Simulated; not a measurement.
# Quasi-harmonic thermodynamics of AgBr (Fm-3m), part 2 of 4

Aim: the lattice, expansion, heat capacity and bulk modulus of AgBr as it warms.

Measurements to reproduce:
- volume expansion coefficient 102.3 1e-6/K near room temperature (given in “Descriptors for thermal expansion in solids”, 2017, arXiv:1701.03966)

DFT LDA, scalar-relativistic, plane waves, PAW.

So far. Step 2 (Probe on a coarse mesh): The start is under -4.2 GPa at this level and looks like an insulator or semiconductor on this mesh.

The database entry behind the starting cell differs from later determinations by our own check (about 0.6 % short of the room-temperature cell), so it need not match the best structure at ambient conditions.

### Step 4. Tight relaxation

The relaxation is repeated with tighter thresholds on force and stress, since phonons are sensitive to what is left; a change of mesh or smearing in the input moves the cell too.

File input.yaml:

```yaml
crystal:
  lattice:
    - [0.0, 2.7921872027, 2.7921872027]
    - [2.7921872027, 0.0, 2.7921872027]
    - [2.7921872027, 2.7921872027, 0.0]
  atoms:
    - { symbol: Ag, position: [0.0, 0.0, 0.0] }
    - { symbol: Br, position: [0.5, 0.5, 0.5] }
kpoints:
  mp_grid: { grid: [12, 12, 12] }
hamiltonian:
  xc: lda
scf:
  occupations: { method: fixed }
output:
  forces: true
  stress: true
  eigenvalues: true
  write_density: true
  write_potential: true
  elf: true
  volumetric_format: npy
relax:
  adjacent_minimum: "off"
  f_tol: 0.001
  max_steps: 60
  cell: { stress_tol: 0.01 }
```

The run is started by

```
$ dft run input.yaml --threads 4 --pin off --max-ram 8192MiB --backend cpu --events-out ev --progress --plain --runs-dir out
```

Numbers of over 12 decimals in the logs are rounded to 6 here.

The program printed:

```text
[...]
Crystal: 2 atoms, lattice volume = 43.538 Å³
Basis set: ecut = 420 eV, 869 PW (Γ)
Bands: 17, of which v1, the nominal top of the filled ones, is band 13 counted from 1 (12 counted from 0)
Symmetry: 48 space group operations
[...]
k-points: 72 of 1728
[...]
SCF iter   1: F=—  HF=-10152.480048 eV  |F-HF|=—  |Δ(HF+E_count)|=         —  Δρ=9.78e-3  dr2=3.35e-2  ethr=1.77e-3  ⟨swp⟩=5.0  Hψ=5059  notcnv=0  defer=138
[...]
SCF iter   6: F=-10152.471650 eV  HF=-10152.471650 eV  |F-HF|=3.33e-9  |Δ(HF+E_count)|=   2.92e-8  Δρ=4.87e-6  dr2=5.73e-9  ethr=3.85e-10  ⟨swp⟩=12.5  Hψ=9715  notcnv=0
SCF 1 converged in 6 iterations: F = -10152.471650 eV  dr2 = 5.73e-9
[...]
relax step   1: F+E_penalty+E_count = -10152.47165040 eV  Δ(F+E_penalty+E_count) = +0.000e0 eV  max|allowed force component| = 5.949e-30 eV/Å  Δτ_max = 0.0000 Å  P = -0.020 GPa  Ω = 43.538 Å³  (6 SCF iters, dr2 threshold 1.00e-7 eV, accepted)
Crystal: 2 atoms, lattice volume = 43.516 Å³
[...]
SCF iter   4: F=-10152.471655 eV  HF=-10152.471655 eV  |F-HF|=1.46e-11  |Δ(HF+E_count)|=  9.86e-10  Δρ=3.03e-7  dr2=2.13e-11  ethr=3.86e-12  ⟨swp⟩=6.8  Hψ=8197  notcnv=0
SCF 2 converged in 4 iterations: F = -10152.471655 eV  dr2 = 2.13e-11
relax step   2: F+E_penalty+E_count = -10152.47165508 eV  Δ(F+E_penalty+E_count) = -4.675e-6 eV  max|allowed force component| = 2.866e-29 eV/Å  Δτ_max = 0.0000 Å  P = +0.011 GPa  Ω = 43.516 Å³  energy of the carried Pulay correction = +4.095e-6 eV  (4 SCF iters, dr2 threshold 1.00e-9 eV, accepted)
Crystal: 2 atoms, lattice volume = 43.524 Å³
[...]
SCF iter   3: F=-10152.471654 eV  HF=-10152.471654 eV  |F-HF|=1.60e-10  |Δ(HF+E_count)|=  9.64e-11  Δρ=6.65e-7  dr2=1.72e-10  ethr=1.24e-12  ⟨swp⟩=7.1  Hψ=6463  notcnv=0
SCF 3 converged in 3 iterations: F = -10152.471654 eV  dr2 = 1.72e-10
relax step   3: F+E_penalty+E_count = -10152.47165388 eV  Δ(F+E_penalty+E_count) = +1.204e-6 eV  max|allowed force component| = 2.087e-29 eV/Å  Δτ_max = 0.0000 Å  P = +0.000 GPa  Ω = 43.524 Å³  energy of the carried Pulay correction = +2.616e-6 eV  (3 SCF iters, dr2 threshold 3.21e-10 eV, accepted)
[...]
SCF iter   1: F=—  HF=-10152.471638 eV  |F-HF|=—  |Δ(HF+E_count)|=         —  Δρ=1.42e-6  dr2=3.68e-10  ethr=4.53e-8  ⟨swp⟩=4.2  Hψ=9246  notcnv=0  defer=142
eigensolver tolerance schedule: the retry pair's looser diagonalisation over-reported the residual by 32032.33 of it (diagonalisation noise at 0.88 of the residual, at the tolerance the schedule requests for it); recorded, not acted on — ethr = c·dr2/N_el stays at c = 1.0e-1
SCF iter   2: F=—  HF=-10152.471649 eV  |F-HF|=—  |Δ(HF+E_count)|=   1.05e-5  Δρ=7.34e-7  dr2=1.34e-10  ethr=1.42e-12  ⟨swp⟩=3.9  Hψ=3343  notcnv=0  defer=136
[...]
SCF iter   5: F=-10152.471649 eV  HF=-10152.471649 eV  |F-HF|=0.00e0  |Δ(HF+E_count)|=  5.46e-12  Δρ=3.34e-8  dr2=5.72e-13  ethr=1.00e-12  ⟨swp⟩=7.7  Hψ=7026  notcnv=0
SCF 4 converged in 5 iterations: F = -10152.471649 eV  dr2 = 5.72e-13
relax step   4: F+E_penalty+E_count = -10152.47164867 eV  Δ(F+E_penalty+E_count) = +5.207e-6 eV  max|allowed force component| = 1.972e-29 eV/Å  Δτ_max = 0.0000 Å  P = +0.000 GPa  Ω = 43.524 Å³  stress off target by 1.75e-4 GPa  SCF on the basis re-selected at this cell (its energy is not comparable with the rows above)  (5 SCF iters)
[...]
SCF converged after 5 iterations
Free energy (F): -10152.471649 eV
[...]
Internal energy: -10152.471649 eV  (E = F + TS)
E sigma→0 (E₀):  -10152.471649 eV
Fermi energy:    9.344936 eV
[...]
--- Stress (GPa, compression-positive) ---
        0.000175      -0.000000      -0.000000
       -0.000000       0.000175      -0.000000
       -0.000000      -0.000000       0.000175
  P = ⅓ Tr σ = 0.0002 GPa (0.002 kbar)
--- Band table (eV; the first three rows and the last of 72) ---
  k-point 0: bands = [... 9 lower, 6.0983, 7.1020, 7.1020, 7.1020, 9.7274, 19.1844, 19.1844, 19.1844]
  k-point 1: bands = [... 9 lower, 6.1208, 6.8347, 7.3830, 7.3830, 10.2163, 18.2830, 19.0621, 19.0621]
  k-point 2: bands = [... 9 lower, 6.1886, 6.6439, 7.9020, 7.9020, 11.1805, 17.1628, 18.3702, 18.3702]
  k-point 71: bands = [... 9 lower, 6.6525, 6.7053, 6.7053, 7.4822, 13.0767, 16.2903, 16.8691, 16.8691]
--- Relaxed structure (3 steps of the walk, 3 accepted, 1 SCFs on fresh bases) ---
[...]
cell:  # Å, volume = 43.5238 Å³
    - [0, 2.791893, 2.791893]
    - [2.791893, 0, 2.791893]
    - [2.791893, 2.791893, 0]
  atoms:
    - { symbol: Ag, position: [0, 0, 0] }
    - { symbol: Br, position: [0.500000, 0.500000, 0.500000] }
```

The job ended after 3.5 s (4 threads of Arm Neoverse V1, shared host; peak memory 0.36 GiB).

Little changed from the start: no atom moved by 0.005 Å and no cell edge by 0.1 %.

Numbers from this step:

* pressure: 1.75e-4 GPa
* gap on the k-mesh: 0.3824 eV
* volume per atom: 21.76 Å³

Electrostatic potential energy in the ac plane of the conventional cell at fractional y = 0.000, with atoms of Ag and Br within 0.2 Å of it. With pseudopotentials it is smooth inside the atoms' cores, unlike the true potential.

Ten even steps from '_' (-67 eV) to '@' (13 eV), each cell a mean:
```
==++##@@@@##..____==%%@@%%**==
**##%%@@@@%%**==++%%@@@@@@##**
%%@@@@@@@@@@@@%%@@@@@@@@@@@@%%
@@@@@@@@@@@@@@@@@@@@@@@@@@@@@@
##%%@@@@@@@@%%##%%@@@@@@@@@@%%
..==%%@@@@%%**++++##@@@@@@**::
__..**@@@@##++====**%%@@%%--__
__::##@@@@##++====**%%@@%%==__
==**@@@@@@%%##****%%@@@@@@##==
@@@@@@@@@@@@@@%%@@@@@@@@@@@@@@
@@@@@@@@@@@@@@@@@@@@@@@@@@@@@@
##%%@@@@@@@@%%##%%@@@@@@@@@@%%
++**%%@@@@%%==..::**@@@@@@##++
==++##@@@@**..____--%%@@%%**==
```
Columns run along a (5.6 Å; values clipped at the 3rd and 97th percentile), rows up along c (5.6 Å), edges of the conventional cell, whose origin can differ from the input's. Atoms in or near the plane, at fractional coordinates: Ag at (0.00, 0.00), Ag at (0.50, 0.50), Br at (0.50, 0.00), Br at (0.00, 0.50).

ELF in the ac plane of the conventional cell at fractional y = 0.000, with atoms of Ag and Br within 0.2 Å of it. It is the smooth field of the valence electrons, not physical close to the nuclei.

Values, 14 rows by 15 columns, each cell a mean:
```
0.71 0.57 0.34 0.17 0.50 0.82 0.52 0.15 0.31 0.78 0.71 0.24 0.23 0.48 0.67
0.49 0.39 0.22 0.13 0.39 0.75 0.81 0.73 0.79 0.82 0.59 0.19 0.16 0.32 0.46
0.21 0.17 0.12 0.09 0.19 0.45 0.61 0.67 0.65 0.53 0.29 0.10 0.10 0.15 0.20
0.36 0.32 0.22 0.10 0.08 0.14 0.19 0.21 0.20 0.16 0.10 0.07 0.15 0.28 0.35
0.80 0.75 0.59 0.26 0.10 0.16 0.25 0.31 0.29 0.20 0.12 0.15 0.45 0.71 0.79
0.50 0.74 0.79 0.42 0.15 0.29 0.49 0.59 0.55 0.39 0.19 0.24 0.67 0.83 0.61
0.05 0.45 0.82 0.49 0.17 0.38 0.62 0.78 0.71 0.50 0.23 0.28 0.74 0.71 0.14
0.16 0.57 0.82 0.47 0.17 0.35 0.58 0.72 0.65 0.46 0.22 0.27 0.72 0.74 0.28
0.74 0.83 0.75 0.36 0.13 0.24 0.40 0.49 0.45 0.31 0.15 0.21 0.61 0.81 0.76
0.67 0.60 0.43 0.17 0.08 0.13 0.18 0.21 0.20 0.15 0.10 0.11 0.32 0.54 0.65
0.21 0.19 0.13 0.07 0.10 0.22 0.32 0.36 0.35 0.28 0.15 0.07 0.11 0.17 0.21
0.31 0.25 0.16 0.10 0.27 0.60 0.76 0.80 0.79 0.69 0.43 0.14 0.12 0.20 0.29
0.59 0.48 0.28 0.15 0.45 0.80 0.75 0.50 0.60 0.81 0.65 0.22 0.19 0.39 0.56
0.78 0.61 0.36 0.17 0.52 0.82 0.42 0.04 0.17 0.72 0.73 0.25 0.24 0.51 0.71
```
Columns run along a (5.6 Å), rows up along c (5.6 Å), edges of the conventional cell, whose origin can differ from the input's. Atoms in or near the plane, at fractional coordinates: Ag at (0.00, 0.00), Ag at (0.50, 0.50), Br at (0.50, 0.00), Br at (0.00, 0.50).

Valence density in the ac plane of the conventional cell at fractional y = 0.000, with atoms of Ag and Br within 0.2 Å of it. It is the smooth field of the valence electrons, not physical close to the nuclei.

Ten steps, logarithmic in the rise over the least value, from '_' (0 e/Å³) to '@' (18 e/Å³), each cell a mean:
```
@@##==..::--==::--==::..--**@@
**++::__..::--==----..__..==**
::..______..::::::..______..::
....________......________....
--::..____..--==--::____..::--
====--....--**%%##++::..::--==
..----::::++%%@@@@**--..::==::
--==--....==%%@@%%**::..::==--
==--::....::++****==..__..--==
::::..______::::::..______..::
....________........________..
==--..____..::----::..____::--
%%**--....--==--==--::..::++##
@@%%++..::----..--==::..--##@@
```
Columns run along a (5.6 Å), rows up along c (5.6 Å), edges of the conventional cell, whose origin can differ from the input's. Atoms in or near the plane, at fractional coordinates: Ag at (0.00, 0.00), Ag at (0.50, 0.50), Br at (0.50, 0.00), Br at (0.00, 0.50).

The residual pressure is 1.8e-4 GPa, small enough for phonons.

### Step 5. Relaxing at another setting

The functional, the potentials or the cutoff change, so the crystal is relaxed again at the new setting.

input.yaml, the sections that differ from step 4:

```yaml
crystal:
  lattice:
    - [0.0, 2.7918931676, 2.7918931676]
    - [2.7918931676, 0.0, 2.7918931676]
    - [2.7918931676, 2.7918931676, 0.0]
  atoms:
    - { symbol: Ag, position: [0.0, 0.0, 0.0] }
    - { symbol: Br, position: [0.5, 0.5, 0.5] }
output:
  forces: true
  stress: true
  eigenvalues: true
basis:
  ecutwfc: 550.0
# kpoints, hamiltonian, scf, relax: as in step 4
```

The program printed:

```text
[...]
Crystal: 2 atoms, lattice volume = 43.524 Å³
Basis set: ecut = 550 eV, 1243 PW (Γ)
Bands: 17, of which v1, the nominal top of the filled ones, is band 13 counted from 1 (12 counted from 0)
Symmetry: 48 space group operations
[...]
k-points: 72 of 1728
[...]
k-point 71: bands = [... 9 lower, 6.6517, 6.7046, 6.7046, 7.4816, 13.0765, 16.2900, 16.8688, 16.8688]
--- Relaxed structure (1 steps of the walk, 1 accepted, 1 SCFs on fresh bases) ---
[...]
cell:  # Å, volume = 43.5238 Å³
    - [0.0, 2.7918931676, 2.7918931676]
    - [2.7918931676, 0.0, 2.7918931676]
    - [2.7918931676, 2.7918931676, 0.0]
  atoms:
    - { symbol: Ag, position: [0.0, 0.0, 0.0] }
    - { symbol: Br, position: [0.5, 0.5, 0.5] }
[key lines of the parts left out:]
SCF converged after 5 iterations
Free energy (F): -10152.474125 eV
Fermi energy:    9.344272 eV
P = ⅓ Tr σ = 0.0014 GPa (0.014 kbar)
```

Wall time 2.7 s (4 threads); peak memory 0.39 GiB.

Little changed from the start: no atom moved by 0.005 Å and no cell edge by 0.1 %.

This step gave:

| Property | Result |
| --- | --- |
| pressure | 0.001402 GPa |
| gap on the k-mesh | 0.3829 eV |

The residual pressure is 0.0014 GPa, small enough for phonons.

(Part 2 of 4 ends here.)

[Logs are printed without paths, hosts, clocks, repeated set-up lines and the standing remarks that a program may print on its own settings, such as how far it seeks lower states.]

[Hosts, paths, dates, database ids (printed as entryN), source tags and the programs' standing remarks are cut or masked in the printed files.]

[A step with changed settings may run another functional than the one named; its input shows which.]
